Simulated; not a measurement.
# ZnSe (F-43m): H_i (bond centre, by Se), q = +1, part 2 of 2

How does the lattice of ZnSe (F-43m) respond to H_i (bond centre, by Se) at charge +1, and which states lie at the filling edge? The model is a cell of 54 host atoms with 1 H put in.

Plane-wave PAW DFT, r2SCAN; relaxation and single points of a defect supercell at fixed charge in a uniform background.

So far: The starting structure; Relaxing the atoms, r2SCAN.

## (3) Single point on the relaxed structure

Level of this step: plane-wave PAW DFT, r2SCAN; single point of a charged defect supercell on the structure relaxed with r2SCAN; PAW set soft_1.

The relaxed structure is kept and the sampling changed to a 2×2×2 shifted mesh. This run also reports how far each state near the gap is spread.

The sampling is now a 2×2×2 shifted mesh.

Input file qp1.point/input.yaml:

```yaml
crystal:
  checkpoint: "../qp1.relax.run"
  host: checkpoint
total_charge: 1
basis:
  ecutwfc: 500
  xc_grid: 2
hamiltonian:
  xc: r2scan
  pseudopotentials: { kind: paw, paw: { folder: soft_1 } }
kpoints:
  mp_grid: { grid: [2, 2, 2], shift: [0.5, 0.5, 0.5] }
scf:
  occupations: { method: fermi_dirac, width: 0.01 }
  max_iter: 80
output:
  forces: true
  eigenvalues: true
  charged_corrections:
    epsilon: 7.48
    static_epsilon: 10.54
    defect_position: [0.375, 0.375, 0.541667]
  eigenstates: { localisation: true }
  populations: true
  band_densities: [{ bands: [v1, v1] }, { bands: [c1, c1] }]
  write_density: true
  write_potential: true
  volumetric_format: npy
  elf: true
checkpoint:
  read: "../qp1.relax.run"
  write: "../qp1.point.run"
  compress: false
  write_wavefunctions: false
  write_every: 100000
```

On the command line:

```bash
$ dft run input.yaml --threads 4 --pin off --max-ram 15073MiB --backend cpu --events-out ev --progress --plain --runs-dir out
```

Numbers of over 12 decimals in the logs are rounded to 6 here.

Log:

```text
[...]
crystal.checkpoint: the structure is that of <dir>, a `relax` run, at its step 9: its result, under r2scan at a charge of 1 e; 55 atoms read, 0 with a starting moment; crystal.structure_sha256 for this input is
[...]
Crystal: 55 atoms, lattice volume = 1227.092 Å³
Basis set: ecut = 500 eV, 30923 PW (Γ), exchange–correlation on 180×180×180 points (8 copies of the dense FFT grid, shifted against one another)
Bands: 454, of which v1, the nominal top of the filled ones, is band 378 counted from 1 (377 counted from 0)
Symmetry: 1 space group operations
[...]
k-points: 4 of 8 (time reversal used)
[...]
SCF iter   8: F=-237770.839795 eV  HF=-237770.839795 eV  |F-HF|=6.02e-9  |Δ(HF+E_count)|=   3.37e-7  Δρ=2.52e-6  dr2=7.03e-8  dr2_τ=3.16e-9  ethr=1.32e-11  ⟨swp⟩=8.5  Hψ=13457  notcnv=0
SCF 1 converged in 8 iterations: F = -237770.839795 eV  dr2 = 7.03e-8
[...]
SCF converged after 8 iterations
Free energy (F): -237770.839795 eV
[...]
Internal energy: -237770.839795 eV  (E = F + TS)
E sigma→0 (E₀):  -237770.839795 eV
Fermi energy:    7.415360 eV
[...]
--- Forces (eV/Å), atoms counted from 1 ---
  atom   1  Zn    -0.02948152    -0.02919405    -0.02894715
  atom   2  Se     0.02311916     0.02361295     0.02794849
  [... 9 atoms left out ...]
  atom  12  Se     0.05271804    -0.02076493     0.03543800
  [... 3 atoms left out ...]
  atom  16  Se     0.02456561     0.01263396     0.03351046
  [... 7 atoms left out ...]
  atom  24  Se    -0.02150742     0.05326942     0.03499595
  [... 2 atoms left out ...]
  atom  27  Zn    -0.02112744    -0.02049645    -0.01270364
  atom  28  Se    -0.00943228    -0.00862318     0.10942294
  atom  29  Zn    -0.03454200    -0.03657875     0.00889874
  atom  30  Se     0.02458070     0.02498586     0.02910152
  [... 2 atoms left out ...]
  atom  33  Zn    -0.02060310    -0.00921140    -0.04318594
  [... 11 atoms left out ...]
  atom  45  Zn    -0.00959365    -0.02095088    -0.04350246
  [... 9 atoms left out ...]
  atom  55  H      0.08671274     0.08624601    -0.11689502
  max |Σ_I F_I| component: 1.88e-4 eV/Å
--- Charged-cell corrections in eV (Makov–Payne, q = +1.000 e, ε = 7.480 of the electrons, 10.540 with the ions) ---
[...]
E_corr1          = +0.259677  (monopole, q²α_M/2εL)
  F Makov-Payne    = n/a  (the rows are of the electrons' constant alone; dft place-levels tells what screens the charge)
[...]
--- Band table (eV) ---
[...]
[... further k-points left out ...]
--- Löwdin populations: 55 sites ---
  site symbol       q [e]
     0     Zn     10.7019
     1     Se     17.1014
  [... 9 atoms left out ...]
    11     Se     17.0872
  [... 3 atoms left out ...]
    15     Se     17.0947
  [... 7 atoms left out ...]
    23     Se     17.0871
  [... 2 atoms left out ...]
    26     Zn     10.7033
    27     Se     16.5775
    28     Zn     10.7359
    29     Se     17.0841
  [... 2 atoms left out ...]
    32     Zn     10.7046
  [... 11 atoms left out ...]
    44     Zn     10.7046
  [... 9 atoms left out ...]
    54      H      0.9741
  spilling = 0.006518 (of n_electrons = 756.000000)
--- Band densities, each state counted as filled ---
  window                                       electrons  max residual (eV)  cut levels
  bands: [v1, v1]                               2.000000            9.1e-10           0
  bands: [c1, c1]                               2.000000             5.3e-5           0
```

It took 4.5 min on 4 threads of Arm Neoverse V2, shared host; peak memory 11 GiB; 18 min of CPU time.

Reading the cycles: dr2 is the Hartree energy of the density residual (eV), the measure of convergence; HF is the Harris–Foulkes estimate of the energy, which meets the free energy F at convergence.

Under r2SCAN at a 2×2×2 shifted mesh the largest force component on this structure is 0.12 eV/Å, so it isn't at rest in these settings.

From eigenstates.tsv, first k-point; energies on the run's zero. The participation number counts the atoms that a state is spread over, of 55; bands count from 0.

| spin | band | energy (eV) | occupation | participation | largest share on | share |
| --- | --- | --- | --- | --- | --- | --- |
| both | 372 | 5.575 | 2.00 | 40.6 | Se2 | 0.04 |
| both | 373 | 5.589 | 2.00 | 37.9 | Se10 | 0.04 |
| both | 374 | 5.765 | 2.00 | 41.2 | Se54 | 0.04 |
| both | 375 | 5.766 | 2.00 | 42.2 | Se2 | 0.04 |
| both | 376 | 6.172 | 2.00 | 38.1 | Se52 | 0.04 |
| both | 377 | 6.186 | 2.00 | 39.8 | Se50 | 0.04 |
| both | 378 | 8.643 | 0.00 | 51.4 | Zn29 | 0.04 |
| both | 379 | 9.030 | 0.00 | 10.2 | H55 | 0.19 |
| both | 380 | 9.424 | 0.00 | 46.5 | Zn29 | 0.04 |
| both | 381 | 9.514 | 0.00 | 31.9 | Zn29 | 0.10 |
| both | 382 | 9.637 | 0.00 | 39.0 | Zn29 | 0.06 |

Under r2SCAN at the first k-point of a 2×2×2 shifted mesh, the highest filled state is spread over 40 of 55 atoms, and the lowest empty one, 2.46 eV above it, is spread over 51 of 55 atoms.

Valence electrons by atom (Löwdin), nearest atoms first, with the excess over far atoms of the same element, which can also hold differences between inequivalent host sites (the log counts sites from 0):

| atom | distance from the centre (Å) | electrons | excess |
| --- | --- | --- | --- |
| H55 | 0.21 | 0.974 | - |
| Se28 | 1.62 | 16.578 | -0.522 |
| Zn29 | 1.93 | 10.736 | 0.033 |
| Se12 | 3.13 | 17.087 | -0.013 |
| Se30 | 3.13 | 17.084 | -0.016 |
| Se24 | 3.14 | 17.087 | -0.013 |
| Zn27 | 3.23 | 10.703 | 0.000 |
| Zn33 | 3.26 | 10.705 | 0.001 |

Smooth density of the highest filled band in the ac plane at fractional y = 0.375, through the centre, with atoms of Zn and Se and H within 0.45 Å of it.

Ten even steps from '0' (0.00 × 1e-2 Å⁻³) to '9' (1.53 × 1e-2 Å⁻³), each cell a mean:
```
2000011100130000011001420000110002
0000000000000000000000000000000000
0100000000000000000000011100000000
2331000000011221000000134321000000
1344210000001234310000124654100000
0123431000000025742000001347520000
0002342100000014763100000136741000
0000122100000001332101200013431012
2000000000000000011000320000110003
0000000000000000000000000000000000
1110000000000000000000111100000000
2443100000000000000000134421000001
2466520000000000000000125664100000
0124763100000012210000001357520000
0002575200000002431000000137741000
0000233200100001332000000013431013
3000001000220000011000130000110003
0000000000000000000000000000000000
1110000000000000000000011000000000
2342100000011211000000123310000001
2456531000001234310000024543100000
0134884100000136852000001357520000
0003796200000015984100000137841000
0000254200220002453101200013431013
```
Columns run along a (12.0 Å), rows up along c (12.0 Å). Atoms in or near the plane, at fractional coordinates: Zn at (0.00, 0.00), Se at (0.08, 0.08), Zn at (0.00, 0.33), Se at (0.08, 0.42), Zn at (0.00, 0.67), Se at (0.08, 0.75), Zn at (0.33, 0.00), Se at (0.42, 0.08), Se at (0.42, 0.75), Zn at (0.67, 0.00), Se at (0.75, 0.08), Zn at (0.68, 0.32), Se at (0.75, 0.42), Zn at (0.67, 0.67) and more.

Smooth density of the lowest empty band in the ac plane at fractional y = 0.375, through the centre, with atoms of Zn and Se and H within 0.45 Å of it.

Values in Å⁻³, 13 rows by 16 columns, each cell a mean:
```
0.00 0.00 0.00 0.00 0.00 0.00 0.01 0.00 0.00 0.00 0.00 0.00 0.00 0.00 0.00 0.00
0.00 0.00 0.00 0.00 0.00 0.00 0.01 0.01 0.00 0.00 0.00 0.00 0.00 0.00 0.00 0.01
0.01 0.01 0.01 0.00 0.00 0.01 0.02 0.01 0.01 0.00 0.00 0.00 0.00 0.00 0.00 0.01
0.00 0.01 0.02 0.01 0.02 0.02 0.02 0.02 0.00 0.00 0.00 0.00 0.00 0.00 0.00 0.00
0.00 0.00 0.00 0.01 0.05 0.09 0.04 0.01 0.00 0.00 0.00 0.00 0.00 0.00 0.00 0.00
0.00 0.00 0.00 0.00 0.02 0.09 0.12 0.02 0.00 0.00 0.00 0.00 0.00 0.00 0.00 0.00
0.00 0.00 0.00 0.00 0.00 0.01 0.04 0.01 0.00 0.00 0.00 0.00 0.00 0.00 0.00 0.00
0.00 0.00 0.00 0.00 0.00 0.01 0.05 0.05 0.02 0.00 0.00 0.00 0.00 0.00 0.00 0.00
0.00 0.00 0.00 0.00 0.00 0.00 0.00 0.01 0.01 0.00 0.00 0.00 0.00 0.00 0.00 0.00
0.00 0.00 0.00 0.00 0.00 0.00 0.00 0.01 0.02 0.01 0.00 0.00 0.00 0.00 0.00 0.00
0.00 0.00 0.00 0.00 0.00 0.00 0.00 0.00 0.00 0.00 0.00 0.00 0.00 0.00 0.00 0.00
0.00 0.00 0.00 0.00 0.00 0.00 0.01 0.01 0.00 0.00 0.00 0.00 0.01 0.00 0.00 0.00
0.00 0.00 0.00 0.00 0.00 0.00 0.01 0.00 0.00 0.00 0.00 0.00 0.00 0.00 0.00 0.00
```
Columns run along a (12.0 Å), rows up along c (12.0 Å). Atoms in or near the plane, at fractional coordinates: Zn at (0.00, 0.00), Se at (0.08, 0.08), Zn at (0.00, 0.33), Se at (0.08, 0.42), Zn at (0.00, 0.67), Se at (0.08, 0.75), Zn at (0.33, 0.00), Se at (0.42, 0.08), Se at (0.42, 0.75), Zn at (0.67, 0.00), Se at (0.75, 0.08), Zn at (0.68, 0.32), Se at (0.75, 0.42), Zn at (0.67, 0.67) and more.

Electrostatic potential energy in the ac plane at fractional y = 0.375, through the centre, with atoms of Zn and Se and H within 0.45 Å of it. With pseudopotentials it is smooth inside the atoms' cores, unlike the true potential.

Ten even steps from '0' (-37 eV) to '9' (11 eV), each cell a mean:
```
0279999985101589999961004899999730
3479999998644689999997424899999985
8889999999988899999999988899999999
8667899999987678999999987789999999
7566689888986565799999965656899999
8568658754687577579999975786689999
7766557852257755568865687665588656
2688778985357887788840037877788510
0379999999888999999962003899999720
3479999999988899999997434899999985
8889999999986479999999988899999999
8767899999997348999999986789999999
7566689999998667899999965656899999
8668658999997555589999975786689999
7766657876788656568886787665588655
1688778861026875557862126877788500
0279999973002788888973002799999730
3479999998423799999997422689999985
8889999999988899999999887899999999
8767899999987678999999987789999999
7566689999986565799999975556899999
8668758998987587579999975786689999
7766657874468756568865687665578645
1688778861004787778830037876788400
```
Columns run along a (12.0 Å; values clipped at the 3rd and 97th percentile), rows up along c (12.0 Å). Atoms in or near the plane, at fractional coordinates: Zn at (0.00, 0.00), Se at (0.08, 0.08), Zn at (0.00, 0.33), Se at (0.08, 0.42), Zn at (0.00, 0.67), Se at (0.08, 0.75), Zn at (0.33, 0.00), Se at (0.42, 0.08), Se at (0.42, 0.75), Zn at (0.67, 0.00), Se at (0.75, 0.08), Zn at (0.68, 0.32), Se at (0.75, 0.42), Zn at (0.67, 0.67) and more.

From the caveats of place-levels on the r2SCAN run of this state at a 2×2×2 shifted mesh, each cut to its opening words:

- charge +1: it parts from the run at its places by a charge that spreads by about 2.6 Å along one vector (1.7 Å or more is wide), by its potential at epsilon 7.48, taken [...]

## (4) Summary of results

| Item | Value |
| --- | --- |
| charge | +1 |
| total moment | none, the run has no spin polarisation |
| energy gained in the first finished relaxation of this state as set up | 4.84 eV, from the start as set up |
| largest displacement from the places given at the start | 0.71 Å |
| neighbours of H55 | Se 1.46, Zn 2.10, Zn 3.10, Zn 3.11, Se 3.14, Zn 3.24, Se 3.30, Se 3.30 Å |
| highest filled state at the first k-point | spread over 40 of 55 atoms |
| lowest empty state at the first k-point | 2.46 eV above it, spread over 51 of 55 atoms |

**Reading.** At charge +1 the cell relaxes by 4.84 eV from its start (a figure that depends in part on that start) in its first finished relaxation; after the last one (r2SCAN) atoms stand up to 0.71 Å from the places given at the start; at the first k-point the highest filled state is spread over 40 of 55 atoms and the lowest empty one lies 2.46 eV above it. place-levels (r2SCAN) holds charge +1 at 0 μB, and puts (+1/0) at 1.96 eV (no change of the lowest state) above the valence top, with a gap of 1.86 eV. The energy fell by 4.837 eV from the randomly displaced start; against the sites as typed, Zn29 ends farthest off, by 0.71 Å. Against a neutral run at the same places, place-levels reads the difference in charge as wide (2.56 Å where it is widest against the cell, wide from 1.70 Å); the carrier so read can be that of either run. Limits: r2SCAN makes the gap too small and tends to spread out bound carriers; force components of up to 0.12 eV/Å remain in a run at the final settings.

[Logs are printed without paths, hosts, clocks, repeated set-up lines and the standing remarks that a program may print on its own settings, such as how far it seeks lower states.]

[Hosts, paths, dates, database ids (printed as entryN), source tags and the programs' standing remarks are cut or masked in the printed files.]

[A defect's name tells the site on which it was built; relaxed atoms can leave that site.]

[For some hosts the program warned that the k-mesh of the response run may be too coarse for force constants and the static dielectric constant; such warnings are not shown here.]
